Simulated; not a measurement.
# Na_i (8-fold void) in Na2MoO4 (Fd-3m), charge +1, part 2 of 2

Aim: the structure, spin and electronic states of Na_i (8-fold void) in Na2MoO4 (Fd-3m) with charge +1. The model is a cell of 56 host atoms with 1 Na put in.

Plane-wave PAW DFT, PBEsol; relaxation and single points of a defect supercell at fixed charge in a uniform background.

So far: The starting structure; Relaxation, PBEsol.

### 3. Single point on the relaxed structure

Level of this step: plane-wave PAW DFT, PBEsol; single point of a charged defect supercell on the structure relaxed with PBEsol.

The relaxed structure is kept and the sampling changed to a 2×2×2 shifted mesh. This run also reports how far each state near the gap is spread.

The sampling is now a 2×2×2 shifted mesh.

qp1.point/input.yaml reads:

```yaml
crystal:
  checkpoint: "../qp1.relax.run"
  host: checkpoint
total_charge: 1
basis:
  ecutwfc: 420
  xc_grid: 2
hamiltonian:
  xc: pbesol
kpoints:
  mp_grid: { grid: [2, 2, 2], shift: [0.5, 0.5, 0.5] }
scf:
  occupations: { method: fermi_dirac, width: 0.01 }
  max_iter: 60
output:
  forces: true
  eigenvalues: true
  charged_corrections:
    epsilon: 2.94
    static_epsilon: 6.43
    defect_position: [0.0, 1.0, 0.0]
  eigenstates: { localisation: true }
  populations: true
  band_densities: [{ bands: [v1, v1] }, { bands: [c1, c1] }]
  write_density: true
  write_potential: true
  volumetric_format: npy
  elf: true
checkpoint:
  read: "../qp1.relax.run"
  write: "../qp1.point.run"
  compress: false
  write_wavefunctions: false
  write_every: 100000
```

Launch:

```
$ dft run input.yaml --threads 4 --pin off --max-ram 7536MiB --backend cpu --events-out ev --progress --plain --runs-dir out
```

Numbers of over 12 decimals in the logs are rounded to 6 here.

The program printed:

```text
[...]
crystal.checkpoint: the structure is that of <dir>, a `relax` run, at its step 5: its result, under pbesol at a charge of 1 e; 57 atoms read, 0 with a starting moment; crystal.structure_sha256 for this input is
[...]
Crystal: 57 atoms, lattice volume = 750.032 Å³
Basis set: ecut = 420 eV, 14771 PW (Γ), exchange–correlation on 128×128×128 points (8 copies of the dense FFT grid, shifted against one another)
Bands: 285, of which v1, the nominal top of the filled ones, is band 228 counted from 1 (227 counted from 0)
Symmetry: 1 space group operations
[...]
k-points: 4 of 8 (time reversal used)
[...]
SCF iter   5: F=-82257.156803 eV  HF=-82257.156803 eV  |F-HF|=9.46e-9  |Δ(HF+E_count)|=   1.85e-8  Δρ=2.10e-6  dr2=3.40e-8  ethr=2.19e-11  ⟨swp⟩=7.0  Hψ=5674  notcnv=0
SCF 1 converged in 5 iterations: F = -82257.156803 eV  dr2 = 3.40e-8
[...]
SCF converged after 5 iterations
Free energy (F): -82257.156803 eV
[...]
Internal energy: -82257.156803 eV  (E = F + TS)
E sigma→0 (E₀):  -82257.156803 eV
Fermi energy:    6.600169 eV
[...]
--- Forces (eV/Å), atoms counted from 1 ---
  atom   1  Na     0.01646858     0.01293620     0.01302138
  atom   2  Na     0.00068707    -0.00194353    -0.00126351
  [... 3 atoms left out ...]
  atom   6  Na     0.01028447    -0.01301002    -0.01220331
  [... 5 atoms left out ...]
  atom  12  Na    -0.01008077    -0.01397448     0.00857496
  [... 2 atoms left out ...]
  atom  15  Na    -0.01526188     0.01212830    -0.01553084
  [... 12 atoms left out ...]
  atom  28  O      0.00088721     0.00105392     0.00141137
  [... 2 atoms left out ...]
  atom  31  O     -0.00192180     0.00141262     0.00141667
  [... 9 atoms left out ...]
  atom  41  O      0.00019722     0.00212976     0.00006344
  [... 4 atoms left out ...]
  atom  46  O      0.00012455     0.00015823     0.00011076
  [... 8 atoms left out ...]
  atom  55  O      0.00166001    -0.00057206     0.00061078
  [... 1 atom left out ...]
  atom  57  Na     0.00063525     0.00603166     0.00389304
  max |Σ_I F_I| component: 6.90e-5 eV/Å
--- Charged-cell corrections in eV (Makov–Payne, q = +1.000 e, ε = 2.940 of the electrons, 6.430 with the ions) ---
[...]
E_corr1          = +0.764750  (monopole, q²α_M/2εL)
  F Makov-Payne    = n/a  (the rows are of the electrons' constant alone; dft place-levels tells what screens the charge)
[...]
--- Band table (eV) ---
[...]
[... further k-points left out ...]
--- Löwdin populations: 57 sites ---
  site symbol       q [e]
     0     Na      8.2442
     1     Na      8.2519
  [... 3 atoms left out ...]
     5     Na      8.2439
  [... 5 atoms left out ...]
    11     Na      8.2440
  [... 2 atoms left out ...]
    14     Na      8.2441
  [... 12 atoms left out ...]
    27      O      6.7455
  [... 2 atoms left out ...]
    30      O      6.7025
  [... 9 atoms left out ...]
    40      O      6.7474
  [... 4 atoms left out ...]
    45      O      6.7466
  [... 8 atoms left out ...]
    54      O      6.7489
  [... 1 atom left out ...]
    56     Na      8.2358
  spilling = 0.004597 (of n_electrons = 456.000000)
--- Band densities, each state counted as filled ---
  window                                       electrons  max residual (eV)  cut levels
  bands: [v1, v1]                               2.000000            7.9e-10           4
  bands: [c1, c1]                               2.000000             5.7e-5           0
```

Wall time 40 s (4 threads of Arm Neoverse V2, shared host); peak memory 3.9 GiB; 2.6 min of CPU time.

Under PBEsol at a 2×2×2 shifted mesh the largest force component on this structure is 0.02 eV/Å.

From eigenstates.tsv, first k-point; energies on the run's zero. The participation number counts the atoms that a state is spread over, of 57; bands count from 0.

```csv
spin,band,energy (eV),occupation,participation,largest share on,share
both,222,4.279,2.00,27.7,O49,0.08
both,223,4.279,2.00,27.7,O49,0.08
both,224,4.293,2.00,26.6,O54,0.05
both,225,4.333,2.00,21.4,O30,0.08
both,226,4.334,2.00,27.4,O49,0.08
both,227,4.335,2.00,27.4,O49,0.08
both,228,8.861,0.00,17.0,Mo23,0.11
both,229,8.872,0.00,19.0,Mo23,0.13
both,230,8.873,0.00,19.5,Mo21,0.10
both,231,8.887,0.00,17.3,Mo24,0.16
both,232,8.888,0.00,17.7,Mo24,0.14
```

Under PBEsol at the first k-point of a 2×2×2 shifted mesh, the highest filled state is spread over 27 of 57 atoms, and the lowest empty one, 4.53 eV above it, is spread over 17 of 57 atoms.

Valence electrons by atom (Löwdin), nearest atoms first, with the excess over far atoms of the same element, which can also hold differences between inequivalent host sites (the log counts sites from 0):

```csv
atom,distance from the centre (Å),electrons,excess
Na57,0.01,8.236,-0.016
O41,2.13,6.747,0.057
O28,2.13,6.745,0.055
O55,2.14,6.749,0.059
O46,2.14,6.747,0.056
Na15,2.34,8.244,-0.008
Na6,2.34,8.244,-0.008
Na1,2.34,8.244,-0.008
```

Smooth density of the highest filled band in the ac plane at fractional y = 0.000, through the centre, with atoms of Mo and Na within 0.45 Å of it.

Values in units of 1e-3 Å⁻³, 13 rows by 16 columns, each cell a mean:
```
0.3 0.1 0.2 0.1 0.1 0.6 0.8 0.8 1.1 0.6 0.6 0.2 0.1 0.2 0.2 0.2
0.1 0.3 0.5 0.2 0.3 1.5 2.6 1.1 0.5 1.9 1.7 0.4 0.2 0.6 0.5 0.2
0.1 0.2 0.3 0.1 0.1 0.5 0.9 0.4 0.2 0.7 0.7 0.2 0.1 0.3 0.3 0.1
0.1 0.3 0.4 0.1 0.1 0.3 0.3 0.1 0.1 0.3 0.4 0.2 0.1 0.3 0.3 0.1
0.2 1.4 2.0 0.6 0.3 0.7 0.6 0.2 0.2 0.4 0.8 0.4 0.4 1.4 1.6 0.4
0.5 1.1 1.6 0.5 0.2 0.4 0.2 0.1 0.1 0.2 0.4 0.2 0.3 1.2 1.3 0.6
1.2 0.6 0.5 0.2 0.1 0.2 0.1 0.0 0.0 0.1 0.2 0.1 0.1 0.5 0.5 1.2
0.3 1.2 1.7 0.5 0.2 0.6 0.4 0.1 0.1 0.2 0.5 0.3 0.4 1.8 2.1 0.6
0.2 1.0 1.2 0.4 0.3 0.7 0.7 0.3 0.2 0.4 0.6 0.3 0.3 1.2 1.5 0.5
0.0 0.2 0.3 0.1 0.1 0.2 0.3 0.1 0.1 0.2 0.3 0.1 0.1 0.2 0.2 0.1
0.1 0.3 0.5 0.3 0.2 0.7 1.1 0.5 0.4 1.3 1.2 0.3 0.1 0.3 0.3 0.1
0.1 0.3 0.5 0.3 0.3 1.2 1.8 0.7 0.5 1.8 1.8 0.5 0.2 0.4 0.3 0.1
0.4 0.1 0.2 0.1 0.1 0.3 0.4 0.8 1.1 0.4 0.4 0.1 0.1 0.2 0.1 0.3
```
Columns run along a (9.1 Å), rows up along c (9.1 Å). Atoms in or near the plane, at fractional coordinates: Mo at (0.00, 0.50), Mo at (0.50, 0.00), Na at (0.00, 0.00).

Smooth density of the lowest empty band in the ac plane at fractional y = 0.000, through the centre, with atoms of Mo and Na within 0.45 Å of it.

Ten steps, logarithmic in the rise over the least value, from '0' (0.00 Å⁻³) to '9' (0.20 Å⁻³), each cell a mean:
```
1000000025887787400000000
0000100002326533100000000
0001100000014300000000000
0011100000001100000000000
0000000000000000000000000
0000000000000000000000000
0000000000000000000000000
2100000000000000000000001
6410000000000000000000025
9620000000000000000000048
9621000000000000000000238
7663000000000000000001467
8642000000000000000001347
9710000000000000000000048
7510000000000000000000036
3200000000000000000000013
0000000000000000000000000
0000000000000000000000000
0000000000000000000000000
0000000000000000000001110
0001000000013200000001100
0000000001126411000011000
0000000014666665300000000
1000000026997898410000001
```
Columns run along a (9.1 Å), rows up along c (9.1 Å). Atoms in or near the plane, at fractional coordinates: Mo at (0.00, 0.50), Mo at (0.50, 0.00), Na at (0.00, 0.00).

Valence density in the ac plane at fractional y = 0.000, through the centre, with atoms of Mo and Na within 0.45 Å of it. It is the smooth field of the valence electrons, not physical close to the nuclei.

Ten steps, logarithmic in the rise over the least value, from '_' (0 e/Å³) to '@' (18 e/Å³), each cell a mean:
```
@@**::____________::==**####++--..____________==%%
==::..__________..::--==**++==::..____________..==
________________....::::::::::::..________________
__________________................________________
__________________________________________________
__________________________________________________
__________________________________________________
____....____________________________________....__
..........________________________________........
==--::::..________________________________..::--==
##**==::..________________________________..::++**
####++::__________________________________..--**##
####==::..________________________________..--++##
**++--::..________________________________..::==++
::::::....________________________________..::::::
........__________________________________........
__________________________________________________
__________________________________________________
__________________________________________________
__________________......____....__________________
________________....::......::....________________
::..____________..::::--====--::..____________..::
##++..__________..::--**####++::..____________--**
@@##--____________::==######**--..__________..++@@
```
Columns run along a (9.1 Å), rows up along c (9.1 Å). Atoms in or near the plane, at fractional coordinates: Mo at (0.00, 0.50), Mo at (0.50, 0.00), Na at (0.00, 0.00).

From the caveats of place-levels on the PBEsol run of this state at a 2×2×2 shifted mesh, each cut to its opening words:

- charge +1: it parts from the run at its places by a charge that spreads by about 3.8 Å along one vector (1.6 Å or more is wide), by its potential at epsilon 2.94, taken [...]

### 4. Summary of results

| Item | Value |
| --- | --- |
| charge | +1 |
| total moment | none, the run has no spin polarisation |
| energy gained in the first finished relaxation of this state as set up | 3.14 eV, from the start as set up |
| largest displacement from the places given at the start | 0.38 Å |
| neighbours of Na57 | O 2.13, O 2.14, O 2.14, O 2.14, Na 2.34, Na 2.34, Na 2.34, Na 2.34 Å |
| highest filled state at the first k-point | spread over 27 of 57 atoms |
| lowest empty state at the first k-point | 4.53 eV above it, spread over 17 of 57 atoms |

What this shows: At charge +1 the cell relaxes by 3.14 eV from its start (a figure that depends in part on that start) in its first finished relaxation; after the last one (PBEsol) atoms stand up to 0.38 Å from the places given at the start; at the first k-point the highest filled state is spread over 27 of 57 atoms and the lowest empty one lies 4.53 eV above it. place-levels (PBEsol) holds charge +1 at 0 μB, and puts (+1/0) at 4.21 eV above the valence top, with a gap of 4.45 eV. The energy fell by 3.145 eV from the randomly displaced start; against the sites as typed, Na6 ends farthest off, by 0.38 Å, once the mean shift is taken out. Against a neutral run at the same places, place-levels reads the difference in charge as wide (3.79 Å where it is widest against the cell, wide from 1.57 Å); the carrier so read can be that of either run. Limits: PBEsol makes the gap too small and tends to spread out bound carriers.

[Logs are printed without paths, hosts, clocks, repeated set-up lines and the standing remarks that a program may print on its own settings, such as how far it seeks lower states.]

[Hosts, paths, dates, database ids (printed as entryN), source tags and the programs' standing remarks are cut or masked in the printed files.]

[A defect's name tells the site on which it was built; relaxed atoms can leave that site.]

[For some hosts the program warned that the k-mesh of the response run may be too coarse for force constants and the static dielectric constant; such warnings are not shown here.]
